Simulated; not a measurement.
# Charge state 0 of Lu_Li in LiCl (Fm-3m), part 2 of 2

Aim: the structure, spin and electronic states of Lu_Li in LiCl (Fm-3m) with charge 0. The model is a cell of 32 host atoms with 1 Li taken out and 1 Lu put in.

Plane-wave PAW DFT, LDA; relaxation and single points of a defect supercell.

So far: Starting point; Geometry, LDA.

## Step 3: Levels and charges at this geometry

Level of this step: plane-wave PAW DFT, LDA; single point of a neutral defect supercell on the structure relaxed with LDA; PAW set soft_1.

Defect states can disperse in a cell of this size, so the energy is taken again at a 2×2×2 shifted mesh, on the relaxed structure. This run also reports how far each state near the gap is spread.

The sampling is now a 2×2×2 shifted mesh.

File q0.point/input.yaml:

```yaml
crystal:
  checkpoint: "../q0.relax_smeared.run"
  host: checkpoint
basis:
  ecutwfc: 420
  xc_grid: 2
hamiltonian:
  xc: lda
  pseudopotentials: { kind: paw, paw: { folder: soft_1 }, xc_functional: pbe }
kpoints:
  mp_grid: { grid: [2, 2, 2], shift: [0.5, 0.5, 0.5] }
scf:
  occupations: { method: fermi_dirac, width: 0.01 }
  max_iter: 100
output:
  forces: true
  eigenvalues: true
  charged_corrections:
    epsilon: 3.15
    static_epsilon: 9.35
    defect_position: [0.25, 0.5, 0.25]
  eigenstates: { localisation: true }
  populations: true
  band_densities: [{ bands: [v1, v1] }, { bands: [c1, c1] }]
  write_density: true
  write_potential: true
  volumetric_format: npy
checkpoint:
  write: "../q0.point.run"
  compress: false
  write_wavefunctions: false
  write_every: 100000
```

Command:

```bash
> dft run input.yaml --threads 4 --pin off --max-ram 15073MiB --backend cpu --events-out ev --progress --plain --runs-dir out
```

Numbers of over 12 decimals in the logs are rounded to 6 here.

The program printed:

```text
[...]
crystal.checkpoint: the structure is that of <dir>, a `relax` run, at its step 11: its result, under lda at a charge of 0 e; 32 atoms read, 0 with a starting moment; no density is read with it (checkpoint.read); crystal.structure_sha256 for this input is
Lu: projections on atomic orbitals take those of the free atom [Kr 4d10] 4f14 5s2 5p6 5d1 6s2, of charge +0.00 (hamiltonian.pseudopotentials.projection_atoms); the dataset's partial waves leave at most 4.6e-5 of an orbital's norm unspanned inside its sphere
[...]
Crystal: 32 atoms, lattice volume = 489.340 Å³
Basis set: ecut = 420 eV, 9597 PW (Γ), exchange–correlation on 120×120×120 points (8 copies of the dense FFT grid, shifted against one another)
Bands: 123, of which v1, the nominal top of the filled ones, is band 91 counted from 1 (90 counted from 0)
Symmetry: 1 space group operations
[...]
k-points: 4 of 8 (time reversal used)
[...]
SCF iter   1: F=—  HF=-34329.938559 eV  |F-HF|=—  |Δ(HF+E_count)|=         —  Δρ=1.64e-1  dr2=4.56e2  ethr=3.10e-3  ⟨swp⟩=8.5  Hψ=2573  notcnv=0  defer=73
[...]
SCF iter  17: F=-34278.717357 eV  HF=-34278.717357 eV  |F-HF|=4.17e-8  |Δ(HF+E_count)|=   4.16e-8  Δρ=3.52e-6  dr2=7.06e-8  ethr=5.49e-11  ⟨swp⟩=7.8  Hψ=3018  notcnv=0
SCF 1 converged in 17 iterations: F = -34278.717357 eV  dr2 = 7.06e-8
[...]
SCF converged after 17 iterations
Free energy (F): -34278.717357 eV
[...]
Internal energy: -34278.709842 eV  (E = F + TS)
E sigma→0 (E₀):  -34278.713600 eV
Entropy (-TS):   -0.007515 eV (-0.235 meV/atom)
Fermi energy:    9.022095 eV
[...]
--- Forces (eV/Å), atoms counted from 1 ---
  atom   1  Li     0.01619934     0.02225618     0.00716050
  atom   2  Li     0.01549610     0.00602947     0.02262953
  atom   3  Li    -0.00925560     0.02986936     0.00048112
  [... 3 atoms left out ...]
  atom   7  Lu     0.00042335    -0.00224065     0.00228422
  [... 6 atoms left out ...]
  atom  14  Li    -0.00878090     0.02778587     0.02470606
  [... 1 atom left out ...]
  atom  16  Li     0.00875063    -0.02408036    -0.02789712
  [... 1 atom left out ...]
  atom  18  Cl     0.01761525    -0.11234327     0.01446250
  atom  19  Cl     0.01442482     0.01676403    -0.11206225
  [... 2 atoms left out ...]
  atom  22  Cl    -0.07736405     0.01676338     0.01991827
  [... 1 atom left out ...]
  atom  24  Cl     0.07653173    -0.01541233    -0.02177162
  [... 2 atoms left out ...]
  atom  27  Cl    -0.01554521    -0.01459097     0.11283771
  atom  28  Cl    -0.01892082     0.11114711    -0.01654183
  [... 4 atoms left out ...]
  max |Σ_I F_I| component: 4.30e-7 eV/Å
--- Band table (eV) ---
[...]
[... further k-points left out ...]
--- Löwdin populations: 32 sites ---
  site symbol       q [e]
     0     Li      2.3310
     1     Li      2.3308
     2     Li      2.3294
  [... 3 atoms left out ...]
     6     Lu     25.2124
  [... 6 atoms left out ...]
    13     Li      2.3305
  [... 1 atom left out ...]
    15     Li      2.3305
  [... 1 atom left out ...]
    17     Cl      7.4251
    18     Cl      7.4252
  [... 2 atoms left out ...]
    21     Cl      7.3861
  [... 1 atom left out ...]
    23     Cl      7.3863
  [... 2 atoms left out ...]
    26     Cl      7.4250
    27     Cl      7.4253
  [... 4 atoms left out ...]
  spilling = 0.007577 (of n_electrons = 182.000000)
--- Band densities, each state counted as filled ---
  window                                       electrons  max residual (eV)  cut levels
  bands: [v1, v1]                               2.000000             2.5e-9           0
  bands: [c1, c1]                               2.000000             1.3e-4           0
```

Run time: 6.4 s. Hardware: 4 threads of AMD EPYC 9R45, shared host; peak memory 1.4 GiB.

Under LDA at a 2×2×2 shifted mesh the largest force component on this structure is 0.11 eV/Å, so it isn't at rest in these settings.

From eigenstates.tsv, first k-point; energies on the run's zero. The participation number counts the atoms that a state is spread over, of 32; bands count from 0.

| spin | band | energy (eV) | occupation | participation | largest share on | share |
| --- | --- | --- | --- | --- | --- | --- |
| both | 86 | 3.071 | 2.00 | 16.0 | Cl26 | 0.08 |
| both | 87 | 3.089 | 2.00 | 12.1 | Lu7 | 0.16 |
| both | 88 | 3.113 | 2.00 | 11.5 | Cl23 | 0.17 |
| both | 89 | 3.132 | 2.00 | 13.6 | Cl21 | 0.14 |
| both | 90 | 8.929 | 2.00 | 5.6 | Lu7 | 0.39 |
| both | 91 | 9.030 | 0.61 | 4.6 | Lu7 | 0.44 |
| both | 92 | 9.101 | 0.00 | 4.4 | Lu7 | 0.45 |
| both | 93 | 10.101 | 0.00 | 18.4 | Lu7 | 0.16 |
| both | 94 | 10.221 | 0.00 | 25.2 | Li14 | 0.08 |
| both | 95 | 10.228 | 0.00 | 28.6 | Cl24 | 0.05 |
| both | 96 | 10.610 | 0.00 | 28.7 | Li14 | 0.05 |

Valence electrons by atom (Löwdin), nearest atoms first, with the excess over far atoms of the same element, which can also hold differences between inequivalent host sites (the log counts sites from 0):

| atom | distance from the centre (Å) | electrons | excess |
| --- | --- | --- | --- |
| Lu7 | 0.02 | 25.212 | - |
| Cl22 | 2.54 | 7.386 | -0.202 |
| Cl24 | 2.54 | 7.386 | -0.202 |
| Cl18 | 2.63 | 7.425 | -0.163 |
| Cl27 | 2.63 | 7.425 | -0.164 |
| Cl19 | 2.65 | 7.425 | -0.163 |
| Cl28 | 2.65 | 7.425 | -0.163 |
| Li14 | 3.25 | 2.330 | -0.016 |

Valence density in the ac plane at fractional y = 0.500, through the centre, with atoms of Li and Lu and Cl within 0.45 Å of it. It is the smooth field of the valence electrons, not physical close to the nuclei.

Values in e/Å³, 13 rows by 16 columns, each cell a mean:
```
 1  1  0  0  0  0  0  2  2  0  0  0  0  0  1  2
 1  0  0  0  1  0  0  0  0  0  0  0  0  0  1  1
 0  0  0  1  1  1  0  0  0  0  0  1  3  0  0  0
 0  0  1  1  1  1  0  0  0  0  0  3  3  0  0  0
 0  0  1  1  1  0  0  0  1  1  0  0  0  0  0  0
 1  0  0  0  0  0  1  1  2  1  0  0  0  0  0  0
 4  0  0  0  0  0  1  2  1  1  0  0  0  0  0  3
 0  0  0  0  0  0  0  1  0  0  0  0  0  0  0  0
 0  0  0  2  5  2  0  0  0  0  0  1  1  1  0  0
 0  0  1 18 29  5  0  0  0  0  1  1  1  1  0  0
 0  0  1  8  7  1  0  0  0  0  1  1  1  1  0  0
 0  0  0  0  0  0  0  0  0  0  0  0  0  0  0  0
 1  1  0  0  0  0  0  1  4  0  0  0  0  0  0  1
```
Columns run along a (8.6 Å), rows up along c (8.6 Å). Atoms in or near the plane, at fractional coordinates: Li at (0.99, 0.50), Lu at (0.25, 0.25), Li at (0.51, 0.00), Li at (0.75, 0.75), Cl at (0.02, 0.98), Cl at (0.25, 0.75), Cl at (0.48, 0.51), Cl at (0.75, 0.25).

Electrostatic potential energy in the ac plane at fractional y = 0.500, through the centre, with atoms of Li and Lu and Cl within 0.45 Å of it. With pseudopotentials it is smooth inside the atoms' cores, unlike the true potential.

Ten even steps from '0' (-37 eV) to '9' (10 eV), each cell a mean:
```
005999999862258999999830
037999999976689999999730
479999989988999999999853
999997557999999998888988
999972014899999986357999
999830004999999962037999
999720027999999862258999
999842369999999876689999
999877899998778888999999
788999999973126999999998
358999999830005999999985
048999999720017999999862
268999999731259999999852
689999998866799999999875
999998777899999999989988
999974225799999997447999
999840002799999962015899
999610002799999830004999
998500004899999720017999
998610047999999741269999
998755678999999877899999
888888899998778999999999
346899999986447999999996
014899999972037999999961
```
Columns run along a (8.6 Å; values clipped at the 3rd and 97th percentile), rows up along c (8.6 Å). Atoms in or near the plane, at fractional coordinates: Li at (0.99, 0.50), Lu at (0.25, 0.25), Li at (0.51, 0.00), Li at (0.75, 0.75), Cl at (0.02, 0.98), Cl at (0.25, 0.75), Cl at (0.48, 0.51), Cl at (0.75, 0.25).

## Step 4: A series in k-mesh

File q0.s0/input.yaml:

```yaml
crystal:
  checkpoint: "../q0.relax_smeared.run"
  host: checkpoint
basis:
  ecutwfc: 420
  xc_grid: 2
hamiltonian:
  xc: lda
  pseudopotentials: { kind: paw, paw: { folder: soft_1 }, xc_functional: pbe }
kpoints:
  mp_grid: { grid: [1, 1, 1] }
scf:
  occupations: { method: fermi_dirac, width: 0.01 }
  max_iter: 100
output:
  forces: true
  eigenvalues: true
  charged_corrections:
    epsilon: 3.15
    static_epsilon: 9.35
    defect_position: [0.25, 0.5, 0.25]
checkpoint:
  write: "../q0.s0.run"
  compress: false
  write_wavefunctions: false
  write_every: 100000
```

Single points on the same structure, on AMD EPYC 9R45, shared host:

| setting | threads | energy less the last (eV) | largest force (eV/Å) | SCF cycles | time | peak memory (GiB) |
| --- | --- | --- | --- | --- | --- | --- |
| 1x1x1 Gamma | 4 | -0.0624 | 0.017 | 12 | 1.1 s | 0.56 |
| 1x1x1 quarter point | 4 | 0.0337 | 0.100 | 15 | 2 s | 0.71 |
| 1x1x1 zone corner | 4 | 0.6988 | 0.334 | 16 | 1.2 s | 0.71 |
| 2x2x2 Gamma | 4 | -0.0545 | 0.221 | 11 | 3.9 s | 1.6 |
| 3x3x3 Gamma | 4 | 0.0000 | 0.172 | 14 | 17 s | 1.8 |

From the caveats of place-levels on the LDA run of this state at a 2×2×2 shifted mesh, each cut to its opening words:

- charge 0: its alignment with the host at atomic sites is doubtful: the mean over the far sites moves by +0.0981 eV from their farther parts to their nearer, more than [...]
- charge 0: its displacements don't fall off away from the defect: farther atoms stand 0.068 Å off the host's places

## Step 5: What came out

| Item | Value |
| --- | --- |
| charge | 0 |
| total moment | none, the run has no spin polarisation |
| energy over the lowest state of this charge, uncorrected | 0.24 eV |
| energy gained in the first finished relaxation of this state as set up | 1.09 eV, from the randomly displaced start |
| largest displacement from the ideal sites | 0.33 Å |
| neighbours of Lu7 | Cl 2.54, Cl 2.54, Cl 2.64, Cl 2.64, Cl 2.64, Cl 2.64 Å |
| move of Lu7 off its site | 0.00 Å |
| states at the filling edge | filled in part |

What this shows: At charge 0 the cell relaxes by 1.09 eV from its start (a figure that depends in part on that start) in its first finished relaxation; after the last one (LDA) atoms stand up to 0.33 Å from the ideal sites. place-levels (LDA) holds charge 0 at 2 μB (lowest) and 0 μB (0.24 eV over the lowest), and puts (+1/0) at 5.52 eV above the valence top, with a gap of 6.48 eV. Another run of this charge, with another spin or start, lies 0.24 eV lower under LDA at a 2×2×2 shifted mesh, so this is not the ground state. The energy fell by 1.094 eV from the randomly displaced start; against the sites as typed, Cl27 ends farthest off, by 0.33 Å, once the mean shift is taken out. Under LDA at a 2×2×2 shifted mesh, some levels at the filling edge are filled in part, under a smearing of 0.01 eV. Fixed occupations did not converge here, and a width of 0.01 eV did. Keep in mind: the images are only 8.6 Å apart; LDA makes the gap too small and tends to spread out bound carriers; spin–orbit coupling, which can matter with heavy atoms, is left out; force components of up to 0.11 eV/Å remain in a run at the final settings.

[Logs are printed without paths, hosts, clocks, repeated set-up lines and the standing remarks that a program may print on its own settings, such as how far it seeks lower states.]

[Hosts, paths, dates, database ids (printed as entryN), source tags and the programs' standing remarks are cut or masked in the printed files.]

[A defect's name tells the site on which it was built; relaxed atoms can leave that site.]

[For some hosts the program warned that the k-mesh of the response run may be too coarse for force constants and the static dielectric constant; such warnings are not shown here.]
